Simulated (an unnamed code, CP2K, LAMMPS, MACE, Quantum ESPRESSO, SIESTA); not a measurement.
**Amorphous 76HfO2-24Y2O3 (mol %) (87 atoms): one relaxed cell, several methods**

What does relaxation change in amorphous 76HfO2-24Y2O3 (mol %) (87 atoms), and how far do other programs agree with plane waves on the relaxed cell?

These are calculated values.

## 1. Set-up

The cell holds 87 atoms (19 Hf, 12 Y and 56 O), with edges of 10.83, 10.83 and 10.83 Å. Recipe: 87 atoms (19 Zr, 12 Er, 56 O) placed at random at 6.06 g/cm³, melted at 5000 K for 10 ps at fixed volume with the Morse and Coulomb pair potential with partial charges (Pedone, Malavasi, Menziani, Cormack and Segre, J. Phys. Chem. B 110, 11780 (2006)). Quenched from 5000 K to 300 K at 50 K/ps and fixed volume, held 5 ps, then minimised at fixed cell. Then Zr was replaced by Hf, Er was replaced by Y (the potential has no terms for the new elements, so the cell is a start for a DFT relaxation). Then the atoms were relaxed with MACE MPA-0 medium in the fixed cell. Then the atoms were relaxed with CP2K double zeta, PBE.

## 2. The relaxation

CP2K double zeta (DZVP-MOLOPT-SR, GTH-PBE potentials, 480 Ry; k-points Γ) took 24 geometry steps and reached its thresholds. It started from the geometry that MACE MPA-0 medium had relaxed.

```
                                 before           after
      energy (meV/atom)               0            -3.4
Hf-O bonds under 2.83 Å  115 at 2.153 Å  115 at 2.150 Å
 Y-O bonds under 3.00 Å   76 at 2.409 Å   76 at 2.412 Å
```

Atoms moved by 0.03 Å r.m.s. and 0.09 Å at most, with the common shift taken off.

## 3. Structure of the relaxed cell

Density 7.00 g/cm³, 14.60 Å³ an atom.

g(r), total and by pair (bins of 0.2 Å):

```
r (Å)  total   O-O  O-Hf   O-Y  Hf-Hf  Hf-Y   Y-Y
 1.90   0.34  0.00  1.23  0.00   0.00  0.00  0.00
 2.10   2.38  0.00  8.06  0.65   0.00  0.00  0.00
 2.30   1.70  0.00  2.03  6.36   0.00  0.00  0.00
 2.50   0.52  0.19  0.47  1.72   0.00  0.00  0.00
 2.70   1.01  2.10  0.14  0.61   0.00  0.00  0.00
 2.90   1.15  2.45  0.05  0.65   0.00  0.00  0.00
 3.10   1.02  2.25  0.05  0.39   0.00  0.00  0.00
 3.30   0.89  1.50  0.13  0.33   2.33  0.80  0.61
 3.50   0.96  0.79  0.39  0.62   2.51  4.34  1.71
 3.70   0.92  0.73  0.77  0.38   1.84  2.75  4.18
 3.90   1.00  0.65  1.12  0.64   2.97  2.18  1.43
 4.10   1.10  0.78  1.13  1.34   1.17  2.26  1.66
 4.30   0.97  0.87  1.15  1.18   0.45  0.59  0.79
 4.50   0.90  0.72  1.26  1.08   0.13  0.66  0.36
 4.70   0.96  0.69  1.57  1.02   0.50  0.31  0.33
 4.90   0.99  0.64  1.42  1.26   0.69  0.64  1.76
 5.10   1.12  1.06  1.34  1.54   0.53  0.08  0.00
 5.30   0.96  1.15  0.78  1.21   0.40  0.23  0.74
```

Bonds by pair of elements; cutoffs follow the first minimum of g(r), held within bounds set by covalent radii, and pairs that aren't listed don't count as bonded:

```
pair A-B  cutoff (Å)  bonds  mean length (Å)  spread (Å)  shortest (Å)  B about A  A about B
    O-Hf        2.83    115             2.15       0.135          1.91       2.05       6.05
     O-Y           3     76             2.41       0.192          2.13       1.36       6.33
```

How many atoms have how many bonded neighbours:

```
element  mean  2   3   4  5   6  7
     Hf  6.05  0   0   0  2  14  3
      O  3.41  3  28  24  1   0  0
      Y  6.33  0   0   0  2   4  6
```

Bond angles (no mean is given where the spread exceeds 20°):

```
  angle  count  mean (°)  spread (°)
 O-Hf-O    293         -           -
  O-Y-O    206         -           -
 Hf-O-Y    126       112        17.7
Hf-O-Hf     77       116        18.9
  Y-O-Y     38       106        16.9
```

Bond length by coordination (bonds to H left out):

```
element  coordination  atoms  mean bond length (Å)
     Hf             5      2                  2.09
     Hf             6     14                  2.14
     Hf             7      3                  2.23
      O             2      3                  2.02
      O             3     28                  2.16
      O             4     24                  2.34
      O             5      1                  2.46
      Y             5      2                  2.29
      Y             6      4                  2.41
      Y             7      6                  2.45
```

First main peaks of g(r), for some of the pairs, lie near 3.0 Å (O-O), 2.1 Å (O-Hf), 2.3 Å (O-Y), 3.5 Å (Hf-Y) and 3.6 Å (Y-Y). Counting bonds as in the table, 74 % of Hf atoms have 6, 50 % of O atoms have 3 and 50 % of Y atoms have 7 bonded neighbours.

## 4. The plane-wave reference

Quantum ESPRESSO 7.5: Kohn-Sham DFT, PBE, SSSP efficiency 1.3.0 pseudopotentials, plane waves. Its input for the relaxed cell:

```
&control
  calculation = 'scf'
  pseudo_dir = './pseudo'
  outdir = './tmp'
  disk_io = 'none'
  tprnfor = .true.
  tstress = .true.
/
&system
  ibrav = 0
  nat = 87
  ntyp = 3
  ecutwfc = 60
  ecutrho = 480
  nosym = .true.
  occupations = 'smearing'
  smearing = 'fd'
  degauss = 0.003675
/
&electrons
  conv_thr = 4.4e-07
  electron_maxstep = 100
  mixing_beta = 0.4
  mixing_mode = 'plain'
  diagonalization = 'david'
/
ATOMIC_SPECIES
Hf 178.490 Hf.upf
Y 88.906 Y.upf
O 15.999 O.upf
CELL_PARAMETERS angstrom
10.83030 0.00000 0.00000
0.00000 10.83030 0.00000
0.00000 0.00000 10.83030
ATOMIC_POSITIONS crystal
Hf 0.46718 0.08111 0.04827
Hf 0.28665 0.48854 0.84974
Hf 0.86700 0.13306 0.22718
[... 82 atom lines left out ...]
O 0.42384 0.56948 0.95751
O 0.71529 0.53606 0.07648
K_POINTS gamma
```

Elapsed: 5.7 min, on 4 MPI ranks of Arm Neoverse V2, shared host; peak memory 4.1 GiB.

## 5. All levels at this geometry

CPU times are from a shared host and are rough.

| level | basis or training data | k-points | own r.m.s. force (meV/Å) | difference from the reference (meV/Å) | pressure (GPa) | Kohn-Sham gap (eV) | CPU time | memory (GiB) |
| --- | --- | --- | --- | --- | --- | --- | --- | --- |
| QE, PBE | plane waves, SSSP efficiency, 60/480 Ry | Γ | 132 | - | -6.86 | 3.75 | 23 min | 4.1 |
| CP2K triple zeta, PBE | TZV2P-UZH, GTH-PBE potentials, 600 Ry | Γ | 77 | 120 | -8.49 | 3.78 | - | - |
| SIESTA DZP, PBE | DZP orbitals, shift 0.01 Ry, mesh 400 Ry | Γ | 224 | 119 | -5.90 | 3.70 | - | - |
| MACE MPA-0 medium | trained on PBE(+U) plane-wave data | - | 146 | 97 | -6.33 | - | - | - |

The gap is the spacing of the highest filled and lowest empty Kohn-Sham level on the mesh; a dash marks partly filled levels, a spacing under 0.15 eV or a method without such levels.

## 6. What came out

Relaxation in the fixed cell lowers the energy by 3 meV/atom at its own level and moves atoms by up to 0.09 Å. The reference finds an r.m.s. force of 132 meV/Å there and a pressure of -6.86 GPa, at a geometry that CP2K double zeta made. Forces differ from the reference's by 97 meV/Å (MACE MPA-0 medium), 119 meV/Å (SIESTA DZP, PBE) and 120 meV/Å (CP2K triple zeta, PBE).

CP2K double zeta is at its own minimum here, so the reference's force is itself a measure of how the two differ. Pressures lie +0.5 GPa (MACE MPA-0 medium), -1.6 GPa (CP2K triple zeta, PBE) and +1.0 GPa (SIESTA DZP, PBE) from the reference's. The highest filled and lowest empty levels lie 3.75 eV apart in the reference, against 3.78 eV in CP2K triple zeta, PBE and 3.70 eV in SIESTA DZP, PBE. Counting bonds as in the table, 74 % of Hf atoms have 6, 50 % of O atoms have 3 and 50 % of Y atoms have 7 bonded neighbours.

**Limits.** The density was set by the recipe and held. One sample of a disordered cell; defect or tail levels can set the gap. Gaps are read on the mesh, which holds the band edges only if they fold onto it, and semilocal functionals tend to put them under measured ones. The quench rate of 50 K/ps is many orders above laboratory rates, so the cell is likely richer in defects and strain than a real sample. The reference samples only Γ, in a cell whose shortest periodic width is 11 Å. Spin–orbit coupling is left out, which matters for the levels of the heavy elements. The plane-wave runs aren't exact: their cutoffs and mesh weren't converged further here. SIESTA's automatically made basis is far from complete, and its potentials were converted by us (checked for H, C, O, Si, Ge and Ca alone). Where levels are smeared, the DFT runs use Fermi–Dirac occupations at 580 K (0.05 eV), and energies are free energies.

[Logs are printed without paths, hosts, clocks, repeated set-up lines and the standing remarks that a program may print on its own settings, such as how far it seeks lower states.]

[Hosts, paths, dates, database ids (printed as entryN), source tags and the programs' standing remarks are cut or masked in the printed files.]
